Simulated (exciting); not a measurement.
Consider CaTiO3 (perovskite at 1598 K), space group I4/mcm.

```cif
data_structure
_symmetry_space_group_name_H-M 'P 1'
_symmetry_Int_Tables_number 1
_cell_length_a 5.5008
_cell_length_b 5.5008
_cell_length_c 5.5008
_cell_angle_alpha 120.029
_cell_angle_beta 120.029
_cell_angle_gamma 89.949
_cell_volume 117.65
loop_
_atom_site_label
_atom_site_type_symbol
_atom_site_fract_x
_atom_site_fract_y
_atom_site_fract_z
_atom_site_occupancy
Ti1 Ti 0.50000 0.50000 0.00000 1
Ti2 Ti 0.00000 0.00000 0.00000 1
Ca3 Ca 0.25000 0.75000 0.50000 1
Ca4 Ca 0.75000 0.25000 0.50000 1
O5 O 0.77160 0.72840 0.50000 1
O6 O 0.27160 0.77160 0.04320 1
O7 O 0.22840 0.27160 0.50000 1
O8 O 0.72840 0.22840 0.95680 1
O9 O 0.75000 0.75000 0.00000 1
O10 O 0.25000 0.25000 0.00000 1
```

Absorber: atom 3, with 4 O at 2.63 Å, 4 O at 2.75 Å and 4 O at 2.87 Å (distorted cuboctahedral, site symmetry -42m). Method: exciting, all-electron LAPW+lo, LDA, exchange and screened direct term (singlet BSE), 2×2×3 shifted k points, 60 conduction bands, |G+q| up to 3 bohr⁻¹, full RPA screening with nempty = 92, Lorentzian half width 0.45 eV.

Predict the Ca K near-edge structure at this level.

Bound core exciton? No bright one: the first bright state (over 5 % of the brightest) lies at 5.46 eV from the Kohn–Sham onset and at 5.28 eV from the lowest bare transition of its own mesh; weaker or dark states reach down to -3.80 eV. Maxima (height): 4.1 eV (0.19), 6.3 eV (0.46), 7.8 eV (1.00), 10.3 eV (0.37) and 21.2 eV (0.19).

Energy from the Kohn–Sham onset, core level to the lowest empty state found on the meshes used; Im ε in relative units:

```
E (eV)  Im ε
   0.0  0.02
   0.5  0.03
   1.0  0.04
   1.5  0.05
   2.0  0.04
   2.5  0.05
   3.0  0.07
   3.5  0.13
   4.0  0.19
   4.5  0.18
   5.0  0.18
   5.5  0.26
   6.0  0.44
   6.5  0.45
   7.0  0.54
   7.5  0.86
   8.0  0.93
   8.5  0.65
   9.0  0.47
   9.5  0.34
  10.0  0.36
  10.5  0.35
  11.0  0.27
  11.5  0.20
  12.0  0.17
  12.5  0.12
  13.0  0.10
  13.5  0.08
  14.0  0.08
  14.5  0.08
  15.0  0.08
  15.5  0.08
  16.0  0.08
  16.5  0.07
  17.0  0.08
  17.5  0.07
  18.0  0.06
  18.5  0.07
  19.0  0.08
  19.5  0.10
  20.0  0.14
  20.5  0.17
  21.0  0.19
  21.5  0.18
  22.0  0.17
  22.5  0.18
  23.0  0.17
```

Binding energies aren't converged on 12 k points, and fine structure above the first lines is partly noise of the mesh. The kernel cutoff is low for a compact core orbital, so the effect of exchange is a lower bound. The zero comes from the unshifted 3×3×4 ground-state mesh; it is exact only where the band minimum lies on that mesh. The Kohn–Sham onset, 3931 eV, is no photon energy (tabulated edge of the element: 4038.5 eV): the scale needs a rigid shift. Bands and screening come from semilocal DFT, whose small gap overscreens. Quadrupole transitions, which feed the pre-edge, are left out. Vibrations and energy-dependent lifetimes are left out. The structure is a published determination, not relaxed.

Wall times in the study that this comes from, which may hold more runs than are used here (exciting, LDA, LAPW, CaTiO3, 10 atoms), all on 2 MPI ranks of Intel Xeon Platinum 8488C (Sapphire Rapids), shared host:

| run | k-mesh | empty bands | runs | wall time |
| --- | --- | --- | --- | --- |
| SCF | 3×3×4 | – | 2 | 4.5 min each |
| core-level BSE | 2×2×3 | 60 | 1 | 21 min |

Each time is that of one step. Some steps read the files of earlier runs, which need not all be listed here.

[Banner, clock and machine lines of the logs are left out without a mark of their own.]

[Logs are printed without paths, hosts, clocks, repeated set-up lines and the standing remarks that a program may print on its own settings, such as how far it seeks lower states.]

[Hosts, paths, dates, database ids (printed as entryN), source tags and the programs' standing remarks are cut or masked in the printed files.]
